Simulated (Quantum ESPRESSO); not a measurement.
# CsBr (Pm-3m): phonons by linear response, part 4 of 5

Wanted: phonon bands, density of states and zone-centre response of CsBr (Pm-3m).

Quantum ESPRESSO 7.5; DFT LDA, scalar-relativistic, plane waves, PseudoDojo norm-conserving pseudopotentials.

So far. Step 9 (Modes with the sum rule): The rule moves no optical mode by more than 0.1 cm⁻¹. Step 12 (Modes along a direction of q (1 0 0)): The field moves one mode, from 82 to 118 cm⁻¹; the others stay.

The database entry behind the starting cell differs from later determinations by our own check (0.1 to 0.3 % short, probably kX units), so it need not match the best structure at ambient conditions.

**15. Linear response at Γ, volume × 0.97**

File ph.in:

```
phonons
&INPUTPH
  prefix = 'x'
  outdir = './tmp'
  fildyn = 's.dyn'
  tr2_ph = 1.0d-18
  epsil  = .true.
/
0.000000000000 0.000000000000 0.000000000000
```

Started as:

```console
$ OMP_NUM_THREADS=1 mpirun -n 4 ph.x -nk 4 -in ph.in > ph.out
```

Output:

```text
[banners, grids, parts of the stress and lines that vanish by symmetry left out]
[banner, memory and clock lines left out]
Program PHONON v.7.5

     ./tmp/x.save/

     IMPORTANT: XC functional enforced from input :
     Exchange-correlation= PW
                           (   1   4   0   0   0   0   0)
     Any further DFT definition will be discarded
     Please, verify this is what you really want

     G-vector sticks info

     Reading collected, re-writing distributed wavefunctions in ./tmp/

     Number and degeneracy of irreps per q-point
       N         xq(1)         xq(2)         xq(3)   N irreps
       1   0.000000000   0.000000000   0.000000000       2
        3   3

     Calculation of q =    0.0000000   0.0000000   0.0000000

     phonons

     bravais-lattice index     =            1
     lattice parameter (alat)  =       7.7400  a.u.
     unit-cell volume          =     463.6773 (a.u.)^3
     number of atoms/cell      =            2
     number of atomic types    =            2
     kinetic-energy cut-off    =      53.0000  Ry
     charge density cut-off    =     212.0000  Ry
     convergence threshold     =      1.0E-18
     beta                      =       0.7000
     number of iterations used =            4
     Exchange-correlation= PW
                           (   1   4   0   0   0   0   0)

     celldm(1)=    7.73996  celldm(2)=    0.00000  celldm(3)=    0.00000
     celldm(4)=    0.00000  celldm(5)=    0.00000  celldm(6)=    0.00000

     crystal axes: (cart. coord. in units of alat)
               a(1) = (  1.0000  0.0000  0.0000 )
               a(2) = (  0.0000  1.0000  0.0000 )
               a(3) = (  0.0000  0.0000  1.0000 )

     reciprocal axes: (cart. coord. in units 2 pi/alat)
               b(1) = (  1.0000  0.0000  0.0000 )
               b(2) = (  0.0000  1.0000  0.0000 )
               b(3) = (  0.0000  0.0000  1.0000 )

     Atoms inside the unit cell:

     Cartesian axes

     site n.  atom      mass           positions (alat units)
        1  Cs    132.9055   tau(    1) = (    0.00000    0.00000    0.00000  )
        2  Br     79.9040   tau(    2) = (    0.50000    0.50000    0.50000  )

     Computing dynamical matrix for
                    q = (   0.0000000   0.0000000   0.0000000 )

     49 Sym.Ops. (with q -> -q+G )

     G cutoff =  321.7017  (  24111 G-vectors)     FFT grid: ( 36, 36, 36)
     number of k points=    35
                       cart. coord. in units 2pi/alat
        k(    1) = (   0.0000000   0.0000000   0.0000000), wk =   0.0039062
        k(    2) = (   0.0000000   0.0000000   0.1250000), wk =   0.0234375
        k(    3) = (   0.0000000   0.0000000   0.2500000), wk =   0.0234375
        [... further k-points left out ...]

     PseudoPot. # 1 for Cs read from file:
     ./pseudo/Cs.upf
     Pseudo is Norm-conserving + core correction, Zval =  9.0
     Using radial grid of 2328 points,  8 beta functions with:
                l(1) =   0
                l(2) =   0
                l(3) =   1
                l(4) =   1
                l(5) =   2
                l(6) =   2
                l(7) =   3
                l(8) =   3

     PseudoPot. # 2 for Br read from file:
     ./pseudo/Br.upf
     Pseudo is Norm-conserving + core correction, Zval =  7.0
     Using radial grid of 1084 points,  6 beta functions with:
                l(1) =   0
                l(2) =   0
                l(3) =   1
                l(4) =   1
                l(5) =   2
                l(6) =   2

     Mode symmetry, O_h (m-3m)  point group:

     Electric field:
     Dielectric constant
     Born effective charges as d Force / d E

     Atomic displacements:
     There are    2 irreducible representations

     Representation     1      3 modes -  To be done

     Representation     2      3 modes -  To be done

     Alpha used in Ewald sum =   2.1000

     Electric Fields Calculation

      iter #   1   av.it.:   5.8
      thresh= 1.000E-02 alpha_mix =  0.700 |ddv_scf|^2 =  2.272E-07

      iter #   2   av.it.:  12.0
      thresh= 4.766E-05 alpha_mix =  0.700 |ddv_scf|^2 =  1.560E-08

      iter #   3   av.it.:  11.7
      thresh= 1.249E-05 alpha_mix =  0.700 |ddv_scf|^2 =  2.238E-10

      iter #   4   av.it.:  11.7
      thresh= 1.496E-06 alpha_mix =  0.700 |ddv_scf|^2 =  2.190E-11

      iter #   5   av.it.:  11.6
      thresh= 4.680E-07 alpha_mix =  0.700 |ddv_scf|^2 =  3.402E-13

      iter #   6   av.it.:  11.5
      thresh= 5.833E-08 alpha_mix =  0.700 |ddv_scf|^2 =  1.119E-15

      iter #   7   av.it.:  11.8
      thresh= 3.345E-09 alpha_mix =  0.700 |ddv_scf|^2 =  4.758E-17

      iter #   8   av.it.:  11.9
      thresh= 6.898E-10 alpha_mix =  0.700 |ddv_scf|^2 =  2.972E-20

     End of electric fields calculation

          Dielectric constant in cartesian axis

          (       3.461880623       0.000000000       0.000000000 )
          (       0.000000000       3.461880623       0.000000000 )
          (       0.000000000       0.000000000       3.461880623 )

          Effective charges (d Force / dE) in cartesian axis without acoustic sum rule applied (asr)

           atom    1  Cs    Mean Z*:        1.33512
      Ex  (        1.33512        0.00000        0.00000 )
      Ey  (        0.00000        1.33512        0.00000 )
      Ez  (        0.00000        0.00000        1.33512 )
           atom    2  Br    Mean Z*:       -1.33653
      Ex  (       -1.33653        0.00000        0.00000 )
      Ey  (        0.00000       -1.33653        0.00000 )
      Ez  (        0.00000        0.00000       -1.33653 )

          Effective charges Sum: Mean:       -0.00140
             -0.00140        0.00000        0.00000
              0.00000       -0.00140        0.00000
              0.00000        0.00000       -0.00140

          Effective charges (d Force / dE) in cartesian axis with asr applied:
           atom    1  Cs    Mean Z*:        1.33582
      E*x (        1.33582        0.00000        0.00000 )
      E*y (        0.00000        1.33582        0.00000 )
      E*z (        0.00000        0.00000        1.33582 )
           atom    2  Br    Mean Z*:       -1.33582
      E*x (       -1.33582        0.00000        0.00000 )
      E*y (        0.00000       -1.33582        0.00000 )
      E*z (        0.00000        0.00000       -1.33582 )

     Representation #   1 modes #   1   2   3

     Self-consistent Calculation

      iter #   1   av.it.:   4.9
      thresh= 1.000E-02 alpha_mix =  0.700 |ddv_scf|^2 =  3.124E-07

      iter #   2   av.it.:  11.6
      thresh= 5.589E-05 alpha_mix =  0.700 |ddv_scf|^2 =  5.490E-08

      iter #   3   av.it.:  11.5
      thresh= 2.343E-05 alpha_mix =  0.700 |ddv_scf|^2 =  3.631E-10

      iter #   4   av.it.:  11.8
      thresh= 1.906E-06 alpha_mix =  0.700 |ddv_scf|^2 =  1.188E-11

      iter #   5   av.it.:  11.8
      thresh= 3.447E-07 alpha_mix =  0.700 |ddv_scf|^2 =  3.603E-13

      iter #   6   av.it.:  11.6
      thresh= 6.002E-08 alpha_mix =  0.700 |ddv_scf|^2 =  5.555E-16

[...]
End of self-consistent calculation

     Convergence has been achieved

     Representation #   2 modes #   4   5   6

     Self-consistent Calculation

[...]
iter #   2   av.it.:  11.6
      thresh= 5.656E-05 alpha_mix =  0.700 |ddv_scf|^2 =  5.579E-08

      iter #   3   av.it.:  11.5
      thresh= 2.362E-05 alpha_mix =  0.700 |ddv_scf|^2 =  4.087E-10

      iter #   4   av.it.:  11.5
      thresh= 2.022E-06 alpha_mix =  0.700 |ddv_scf|^2 =  1.101E-11

      iter #   5   av.it.:  12.0
      thresh= 3.318E-07 alpha_mix =  0.700 |ddv_scf|^2 =  1.117E-13

      iter #   6   av.it.:  11.7
      thresh= 3.342E-08 alpha_mix =  0.700 |ddv_scf|^2 =  4.701E-16

      iter #   7   av.it.:  11.3
      thresh= 2.168E-09 alpha_mix =  0.700 |ddv_scf|^2 =  3.385E-17

      iter #   8   av.it.:  11.7
      thresh= 5.818E-10 alpha_mix =  0.700 |ddv_scf|^2 =  2.053E-19

     End of self-consistent calculation

     Convergence has been achieved

     Number of q in the star =    1
     List of q in the star:
          1   0.000000000   0.000000000   0.000000000

          Dielectric constant in cartesian axis

          (       3.461880623       0.000000000       0.000000000 )
          (       0.000000000       3.461880623       0.000000000 )
          (       0.000000000       0.000000000       3.461880623 )

          Effective charges (d Force / dE) in cartesian axis without acoustic sum rule applied (asr)

           atom    1  Cs    Mean Z*:        1.33512
      Ex  (        1.33512        0.00000        0.00000 )
      Ey  (        0.00000        1.33512        0.00000 )
      Ez  (        0.00000        0.00000        1.33512 )
           atom    2  Br    Mean Z*:       -1.33653
      Ex  (       -1.33653        0.00000        0.00000 )
      Ey  (        0.00000       -1.33653        0.00000 )
      Ez  (        0.00000        0.00000       -1.33653 )

          Effective charges Sum: Mean:       -0.00140
             -0.00140        0.00000        0.00000
              0.00000       -0.00140        0.00000
              0.00000        0.00000       -0.00140

          Effective charges (d Force / dE) in cartesian axis with asr applied:
           atom    1  Cs    Mean Z*:        1.33582
      E*x (        1.33582        0.00000        0.00000 )
      E*y (        0.00000        1.33582        0.00000 )
      E*z (        0.00000        0.00000        1.33582 )
           atom    2  Br    Mean Z*:       -1.33582
      E*x (       -1.33582        0.00000        0.00000 )
      E*y (        0.00000       -1.33582        0.00000 )
      E*z (        0.00000        0.00000       -1.33582 )

     Diagonalizing the dynamical matrix

     q = (    0.000000000   0.000000000   0.000000000 )

 **************************************************************************
     freq (    1) =       0.012428 [THz] =       0.414567 [cm-1]
     freq (    2) =       0.012428 [THz] =       0.414567 [cm-1]
     freq (    3) =       0.012428 [THz] =       0.414567 [cm-1]
     freq (    4) =       2.659373 [THz] =      88.707149 [cm-1]
     freq (    5) =       2.659373 [THz] =      88.707149 [cm-1]
     freq (    6) =       2.659373 [THz] =      88.707149 [cm-1]
 **************************************************************************

     Mode symmetry, O_h (m-3m)  point group:

     freq (   1-   3) =          0.4  [cm-1]   --> T_1u G_15  G_4- I
     freq (   4-   6) =         88.7  [cm-1]   --> T_1u G_15  G_4- I
```

It took 82 s on 4 MPI ranks of Arm Neoverse V1, shared host.

This step gave:

```yaml
miss_of_the_charge_sum_rule: 0.001410 e
largest_acoustic_frequency_at_the_zone_centre_before_the_sum_rule: 0.41 cm⁻¹
highest_optical_zone_centre_mode_no_lo_to_term: 88.71 cm⁻¹
lowest_optical_zone_centre_mode: 88.71 cm⁻¹
mean_high_frequency_dielectric_constant: 3.462
largest_born_charge_in_size_third_of_the_trace: 1.337 e
```

Born charge (rows field, columns displacement), before the sum rule (e), principal values of the symmetric part by kind of site:

```tsv
atom	atoms with these values	low	middle	high	mean
Cs1	1	1.34	1.34	1.34	1.34
Br2	1	-1.34	-1.34	-1.34	-1.34
```

In full for Br2:

```
-1.34  0.00  0.00
 0.00 -1.34  0.00
 0.00  0.00 -1.34
```

High-frequency dielectric tensor:

```
3.46 0.00 0.00
0.00 3.46 0.00
0.00 0.00 3.46
```

The highest optical mode without the LO-TO term lies at 88.7 cm⁻¹.

**16. Ground state, volume × 1.03**

File scf.in:

```
&CONTROL
  calculation = 'scf'
  prefix      = 'x'
  outdir      = './tmp'
  pseudo_dir  = './pseudo'
  tprnfor     = .true.
  tstress     = .true.
/
&SYSTEM
  ibrav       = 1
  celldm(1)   = 7.89636316
  nat         = 2
  ntyp        = 2
  ecutwfc     = 53.0
  occupations = 'fixed'
  nbnd        = 10
/
&ELECTRONS
  conv_thr         = 1.0d-12
  mixing_beta      = 0.7
  electron_maxstep = 100
/
ATOMIC_SPECIES
 Cs    132.9055  Cs.upf
 Br     79.9040  Br.upf
ATOMIC_POSITIONS crystal
 Cs     0.000000000   0.000000000   0.000000000
 Br     0.500000000   0.500000000   0.500000000
K_POINTS automatic
 8 8 8 0 0 0
```

Started as:

```console
$ OMP_NUM_THREADS=1 mpirun -n 4 pw.x -nk 4 -in scf.in > scf.out
```

Output:

```text
[banners, grids, parts of the stress and lines that vanish by symmetry left out]
[banner, memory and clock lines left out]
Program PWSCF v.7.5

[...]
kinetic-energy cutoff     =      53.0000  Ry
     charge density cutoff     =     212.0000  Ry
     scf convergence threshold =      1.0E-12
[...]
Exchange-correlation= SLA  PW   NOGX NOGC
                           (   1   4   0   0   0   0   0)
[...]
48 Sym. Ops., with inversion, found
[...]
number of k points=    35
[...]
c_bands:  1 eigenvalues not converged
[...]
End of self-consistent calculation
[...]
highest occupied, lowest unoccupied level (ev):     3.5296    7.9614
!    total energy              =     -78.71127926 Ry
[...]
convergence has been achieved in  11 iterations
[...]
atom    1 type  1   force =     0.00000000    0.00000000    0.00000000
     atom    2 type  2   force =     0.00000000    0.00000000    0.00000000
     Total force =     0.000000     Total SCF correction =     0.000000
[...]
total   stress  (Ry/bohr**3)                   (kbar)     P=       -5.80
[...]
XML data file, charge density, pseudopotentials, collected wavefunctions
```

Run time: 7.8 s. Hardware: 4 MPI ranks.

Read from the output:

| Property | Result |
| --- | --- |
| volume per atom | 36.48 Å³ |
| pressure | -0.58 GPa |
| gap on the k-mesh | 4.432 eV |

(Part 4 of 5 ends here.)

[Host names and launcher messages were left out of these logs when they were recorded.]

[Logs are printed without paths, hosts, clocks, repeated set-up lines and the standing remarks that a program may print on its own settings, such as how far it seeks lower states.]

[Hosts, paths, dates, database ids (printed as entryN), source tags and the programs' standing remarks are cut or masked in the printed files.]
